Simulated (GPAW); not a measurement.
Two runs for the O K edge of atom 3 in NaHO (P2_1). Run A: GPAW, LDA, full core hole (charged cell), 12-atom cell with 4.8 Å between holes, 5×5×5 k points, dipole transitions, Gaussian full width 0.9 eV up to 4 eV, rising linearly to 3.5 eV at 25 eV. Run B differs in one choice.

Energy from the lowest empty level; intensity scaled to a mean of 1 over the first 20 eV:

```tsv
E (eV)	A	B
-2.0	0.00	0.00
-1.5	0.00	0.00
-1.0	0.00	0.00
-0.5	0.00	0.00
0.0	0.02	0.02
0.5	0.09	0.08
1.0	0.22	0.19
1.5	0.48	0.39
2.0	0.82	0.56
2.5	0.88	0.80
3.0	1.00	1.05
3.5	1.44	1.15
4.0	1.82	1.53
4.5	2.26	1.91
5.0	2.23	1.99
5.5	2.40	2.40
6.0	2.45	2.63
6.5	2.05	2.30
7.0	1.54	1.86
7.5	1.21	1.37
8.0	0.93	0.93
8.5	0.69	0.72
9.0	0.61	0.66
9.5	0.60	0.64
10.0	0.61	0.64
10.5	0.65	0.66
11.0	0.68	0.69
11.5	0.71	0.72
12.0	0.75	0.78
12.5	0.81	0.86
13.0	0.87	0.94
13.5	0.90	0.97
14.0	0.88	0.95
14.5	0.84	0.91
15.0	0.79	0.86
15.5	0.75	0.80
16.0	0.72	0.75
16.5	0.69	0.71
17.0	0.69	0.70
17.5	0.72	0.72
18.0	0.78	0.77
18.5	0.86	0.85
19.0	0.94	0.93
19.5	1.01	1.00
20.0	1.04	1.05
20.5	1.04	1.06
21.0	1.02	1.04
21.5	0.98	1.00
22.0	0.94	0.96
22.5	0.91	0.93
23.0	0.88	0.90
23.5	0.86	0.88
24.0	0.84	0.86
24.5	0.83	0.84
25.0	0.81	0.81
25.5	0.77	0.78
26.0	0.73	0.74
26.5	0.68	0.69
27.0	0.62	0.64
27.5	0.57	0.59
28.0	0.54	0.56
28.5	0.52	0.53
29.0	0.52	0.52
29.5	0.53	0.53
30.0	0.56	0.55
30.5	0.59	0.57
31.0	0.61	0.60
31.5	0.63	0.62
32.0	0.63	0.63
```

What was changed?
a) the broadening
b) the volume of the cell
c) the size of the supercell
d) the plane-wave cutoff

(c): run B changes the supercell atoms from 12 to 6, and the k mesh follows the cell. Against the first run the r.m.s. difference is 11 %. The highest intensity below 16 eV goes from 5.8 eV (2.49) to 5.9 eV (2.64). Other settings could leave a like mark; this is the one that was changed.

Run times and hardware (GPAW, LDA, NaHO, cutoff 500 eV), all on 4 MPI ranks of AMD EPYC 7R43 (Zen 3), shared host:

| run | atoms | k-mesh | spectrum's k-mesh | empty bands | core hole | wall time |
| --- | --- | --- | --- | --- | --- | --- |
| SCF | 6 | 8×7×5 | – | – | – | 18 s |
| core-level spectrum | 12 | 4×4×4 | 5×5×5 | 72 | FCH | 89 s |
| core-level spectrum (altered settings) | 6 | 5×6×4 | 7×7×5 | 38 | FCH | 2.7 min |

[Banner, clock and machine lines of the logs are left out without a mark of their own.]

[Logs are printed without paths, hosts, clocks, repeated set-up lines and the standing remarks that a program may print on its own settings, such as how far it seeks lower states.]

[Hosts, paths, dates, database ids (printed as entryN), source tags and the programs' standing remarks are cut or masked in the printed files.]

[Lists of maxima count a maximum above −3 eV only where it reaches 4 % of the highest in the window and stands out from its surroundings by 2 % of it (1.5 % where it reaches 55 %); shoulders and weaker maxima are passed over, and of the rest the first, up to two pre-edge ones and the few strongest are named.]
